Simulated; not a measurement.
# Angle-resolved view of bilayer Nb2CS2, part 2 of 3

Wanted: the bands by layer, the work function or ionisation potential, and valence spectra of bilayer Nb2CS2.

DFT, PBEsol, plane-wave PAW, default files, scalar-relativistic (the session's first sound run).

So far, work function, upper face (eV): step 2 (relaxation) 5.83.

## Step 3: Bands by layer (continued)

The intensity has structure finer than the step of the table below, so its rows give means over 1 eV, whole bins alone (the curve runs from -15.9 to 1.43 eV). Peaks (eV: height): S K-beta -2.4: 100.0; S K-beta, E along x -2.4: 92.1; S K-beta, E along y -2.4: 92.1; S K-beta, E along z -2.3: 116; S L2,3 -12.4: 99.7.

Shapes are the site's partial DOS without matrix elements, which overweights lines from ligand s bands. Intensity against emission energy less the core level's binding energy, zero at the Fermi level; means over each step; 7 of 10 lines; values in % of the unpolarised maximum:

```
emission energy less the core level's binding energy (eV)  S K-beta  S K-beta, E along x  S K-beta, E along y  S K-beta, E along z  S L2,3  Nb L-beta2     C K
                                                      -15     0.366                0.359                0.359                0.379   0.210        3.46  0.0264
                                                      -14     0.743                0.753                0.753                0.722    6.34        6.59  0.0953
                                                      -13      2.06                 1.98                 1.98                 2.21    47.9        14.5   0.505
                                                      -12      1.68                 1.35                 1.35                 2.34    42.7        19.6   0.223
                                                      -11      1.14                 1.04                 1.04                 1.33    6.23        19.6   0.268
                                                      -10      1.06                 1.04                 1.04                 1.08   0.340        12.4  0.0977
                                                       -9      1.44                 1.44                 1.44                 1.45  0.0873        9.61   0.146
                                                       -8      2.44                 2.46                 2.46                 2.41  0.0562        12.8   0.281
                                                       -7      6.90                 7.01                 7.01                 6.67   0.177        24.8    3.37
                                                       -6      24.1                 24.0                 24.0                 24.3    1.70        50.8    26.2
                                                       -5      55.9                 61.3                 61.3                 45.0    1.94        83.5    51.3
                                                       -4      66.3                 66.3                 66.3                 66.2    2.10        97.2    66.3
                                                       -3      83.5                 76.8                 76.8                 96.7    2.91        84.6    14.0
                                                       -2      86.1                 79.2                 79.2                100.0    2.90        69.8    12.2
                                                       -1      41.6                 40.6                 40.6                 43.3   0.512        51.5    10.6
                                                        0      14.7                 13.8                 13.8                 15.8   0.128        31.0    3.31
```

Window up to 1.8 eV. Shell moments, by row:

```
element  shell  occupied states an atom  centre of occupied part (eV)  rms width of occupied part (eV)  centre up to the window's top (eV)  rms width up to the window's top (eV)
      S     3s                    1.738                        -11.61                            2.848                              -11.51                                  3.052
      S     3p                    4.282                        -3.238                            1.721                              -2.935                                  1.973
     Nb     5s                   0.5088                         -9.41                            3.917                              -9.143                                  4.216
     Nb    5p*                    0.263                        -5.178                            3.642                              -4.242                                  4.059
     Nb     4d                    4.009                        -4.425                            3.078                               -2.97                                  3.629
      C     2s                    1.232                        -10.43                            2.232                              -10.32                                  2.493
      C     2p                    3.147                        -4.217                            1.496                              -3.796                                  2.038
```

Shapes are the site's partial DOS without matrix elements, which overweights lines from ligand s bands. Emission peaks, by row:

```
               line  energy (eV)  height (%)
           S K-beta         -4.3       67.02
           S K-beta        -2.35         100
S K-beta, E along x         -4.4       71.55
S K-beta, E along x         -2.4       92.18
S K-beta, E along y         -4.4       71.55
S K-beta, E along y         -2.4       92.18
S K-beta, E along z         -2.3         116
             S L2,3        -12.4         100
             S L2,3       -11.05        9.73
         Nb L-beta2       -11.15       20.72
         Nb L-beta2         -4.2         100
                C K         -4.4         100
                C K        -2.05       13.63
                C K        -1.15       13.23
                C K         -0.6       8.764
     C K, E along x         -5.6       41.58
     C K, E along x         -5.2        41.6
     C K, E along x         -4.4       128.7
     C K, E along x        -2.05       11.58
     C K, E along x        -1.15       16.78
     C K, E along x         -0.6       11.98
     C K, E along y         -5.6       41.58
     C K, E along y         -5.2        41.6
     C K, E along y         -4.4       128.7
     C K, E along y        -2.05       11.58
     C K, E along y        -1.15       16.78
     C K, E along y         -0.6       11.98
     C K, E along z         -5.9       27.17
     C K, E along z         -4.9       53.35
     C K, E along z        -3.95       105.1
     C K, E along z        -2.65       17.65
     C K, E along z        -2.05       17.71
```

Recipe: projected DOS times atomic cross section and asymmetry factor (unpolarised light, 54.7° from the beam), occupied states only, Fermi edge at 77 K, a Lorentzian width of 0.1 eV growing by 0 eV per eV of binding energy, and a resolution of 0.45 eV. Each atom is damped by exp[−depth/(λ cos θ)], θ = 30° from the normal, λ from the universal curve. Curves are cut 10 eV under the photon energy, above any shell that the free atom's threshold puts out of reach, or at the lower edge of the window: 11.2 eV at 21.2 eV, 15.9 eV at 40.8 eV, 15.9 eV at 600 eV, 15.9 eV at 1486.7 eV and 15.9 eV at 8047.8 eV. A star in tables and legends marks shells that hold the states left over by the projection (0.8 % of the filled ones), a stand-in for orbitals that the files don't project on. Matrix elements of the solid and inelastic losses aren't modelled, nor non-dipole terms, which matter above 3 keV.

Share of each shell in the spectrum's area (%), by photon energy:

```
shell  21.2 eV  40.8 eV  600 eV  1486.7 eV  8047.8 eV
 S 3s      0.0      6.3    19.4       30.0       61.9
 S 3p     16.9     10.1    25.6       19.1        8.6
Nb 5s      0.0      0.2     0.9        1.8        8.4
Nb 4d     66.9     60.8    49.5       45.2       17.5
 C 2s      1.0      4.6     3.8        3.3        2.9
 C 2p     15.1     17.9     0.7        0.3        0.0
```

Cross sections used, in Mb an electron:

```
shell  21.2 eV  40.8 eV  600 eV  1486.7 eV  8047.8 eV
 S 3s        -     0.21  0.0063     9.8e-4     1.5e-5
 S 3p      1.1     0.14  0.0034     2.5e-4     8.4e-7
Nb 5s    0.024    0.027  9.7e-4     2.0e-4     7.0e-6
Nb 4d      5.1      1.1  0.0071     6.5e-4     1.8e-6
 C 2s     0.58     0.56  0.0035     3.1e-4     2.0e-6
 C 2p      2.7     0.84  2.7e-4     9.8e-6     1.2e-8
```

Regions along c: top from 19.3 to 25.5 Å, middle from 12.4 to 16.8 Å.

States with weight above 0.08 nearest the zero at K of the zone, within the window kept, -6.7 to 2.1 eV (levels that the program groups as degenerate share a row):

```
E (eV)  weight, total  weight, top  weight, middle
 -3.98           2.00         0.08            1.20
 -3.66           1.00         0.18            0.05
 -3.62           1.00         0.18            0.08
 -3.35           2.00         0.76            0.02
 -3.21           2.00         0.95            0.01
 -2.75           2.00         0.04            1.30
  0.60           1.00         0.18            0.18
  0.82           2.00         0.41            0.23
  0.85           2.00         0.32            0.16
  0.92           1.00         0.24            0.12
```

States with weight above 0.08 nearest the zero at Γ of the zone, within the window kept, -6.7 to 2.1 eV (levels that the program groups as degenerate share a row):

```
E (eV)  weight, total  weight, top  weight, middle
 -2.07           2.00         0.48            0.49
 -1.11           1.00         0.22            0.31
 -0.86           2.00         0.36            0.19
 -0.84           2.00         0.38            0.17
 -0.15           1.00         0.20            0.13
 -0.10           2.00         0.45            0.73
  0.02           2.00         0.43            0.76
  0.30           1.00         0.11            0.34
  1.51           2.00         0.44            0.19
  1.51           2.00         0.44            0.18
```

States with weight above 0.08 nearest the zero at M of the zone, within the window kept, -6.7 to 2.1 eV (levels that the program groups as degenerate share a row):

```
E (eV)  weight, total  weight, top  weight, middle
 -2.29           1.00         0.26            0.34
 -2.13           1.00         0.38            0.07
 -2.04           1.00         0.33            0.14
 -1.87           1.00         0.06            0.51
 -1.37           1.00         0.25            0.27
 -1.19           1.00         0.19            0.37
  1.54           1.00         0.19            0.15
  1.60           1.00         0.19            0.14
  1.93           1.00         0.23            0.03
  1.93           1.00         0.22            0.03
```

The largest force component on a free atom is 0.237 eV/Å. The relaxation held a dispersion term that this run leaves out, so the two needn't agree; the term doesn't enter the levels. The work function differs by 0.18 eV from that of the relaxation's coarser mesh, a measure of the mesh error. At the Fermi level the DOS is 3.21 states/eV a cell, and on the broadened curves Nb 4d holds 51 % of the total there.

## Step 4: With spin–orbit coupling

This step: DFT, PBEsol, plane-wave PAW, default files, with spin-orbit coupling.

Spin–orbit coupling splits and shifts levels of heavy atoms, so the bands are solved again with spinors.

input.yaml

```yaml
crystal:
  lattice:
    - [3.269, 0.0, 0.0]
    - [-1.6345, 2.831037045, 0.0]
    - [0.0, 0.0, 29.239302]
  atoms:
    - { symbol: S, position: [0.6666666667, 0.3333333333, 0.7352270418] }
    - { symbol: Nb, position: [0.3333333333, 0.6666666667, 0.6798600392] }
    - { symbol: C, position: [0.0, 0.0, 0.6400770638] }
    - { symbol: Nb, position: [0.6666666667, 0.3333333333, 0.5998562337] }
    - { symbol: S, position: [0.3333333333, 0.6666666667, 0.5447795982] }
    - { symbol: S, position: [0.6666666667, 0.3333333333, 0.4552204018] }
    - { symbol: Nb, position: [0.3333333333, 0.6666666667, 0.4001437663] }
    - { symbol: C, position: [0.0, 0.0, 0.3599229362] }
    - { symbol: Nb, position: [0.6666666667, 0.3333333333, 0.3201399608] }
    - { symbol: S, position: [0.3333333333, 0.6666666667, 0.2647729582] }
kpoints:
  mp_grid: { grid: [12, 12, 1] }
  band_path:
    path:
      - [0.3333333333333, 0.3333333333333, 0.0]
      - [0.0, 0.0, 0.0]
      - [0.5, 0.0, 0.0]
      - [0.3333333333333, 0.3333333333333, 0.0]
    npoints: 20
scf:
  occupations: { method: fermi_dirac, width: 0.02 }
  n_extra_bands: 20
hamiltonian:
  xc: pbesol
  pseudopotentials: { kind: paw_fr }
output:
  forces: true
  write_potential: true
  volumetric_format: []
  fatbands: true
magnetization:
  noncollinear: true
  spin_orbit: true
```

The run is started by

```
> dft run input.yaml --threads 2 --pin off --max-ram 6144MiB --backend cpu --events-out ev --progress --plain --runs-dir out
```

The job ended after 7.4 min (2 threads of Arm Neoverse V2, shared host; peak memory 2.1 GiB; 15 min of CPU time).

Numbers from this step:

```
free energy               : -22028.3782 eV
energy at zero smearing   : -22028.3754 eV
smearing term TS          : 0.005592 eV
Fermi energy              : 4.848 eV
work function, upper face : 5.652 eV
work function, lower face : 5.652 eV
```

Electronic bands along the path, in eV, zero at the Fermi level; # counts the bands kept:

```
  point    #25    #26    #27    #28    #29    #30    #31    #32
      K   0.60   0.60   0.81   0.81   0.84   0.84   0.84   0.84
halfway  -0.55  -0.55  -0.24  -0.24  -0.22  -0.22  -0.14  -0.14
      Γ  -0.15  -0.15  -0.13  -0.13  -0.06  -0.06  -0.02  -0.02
halfway  -1.44  -1.44  -1.29  -1.29   0.66   0.66   0.72   0.72
      M  -1.37  -1.37  -1.18  -1.18   1.54   1.54   1.60   1.60
halfway  -0.69  -0.69  -0.57  -0.57   1.54   1.54   1.54   1.54
      K   0.60   0.60   0.81   0.81   0.84   0.84   0.84   0.84
```

Side by side:

```
                      quantity  this run  base run  difference
work function, upper face (eV)    5.6522     5.653     -8.0e-4
work function, lower face (eV)    5.6522     5.653     -8.0e-4
```

Of the bands kept, 8 cross the Fermi level on this path (spinor bands, one electron each).

[end of part 2 of 3]

[Logs are printed without paths, hosts, clocks, repeated set-up lines and the standing remarks that a program may print on its own settings, such as how far it seeks lower states.]

[Hosts, paths, dates, database ids (printed as entryN), source tags and the programs' standing remarks are cut or masked in the printed files.]

[Maps of the electrostatic potential energy from the program leave out the sawtooth potential of an applied field or a dipole correction, so their vacuum need not be flat; work functions include it.]
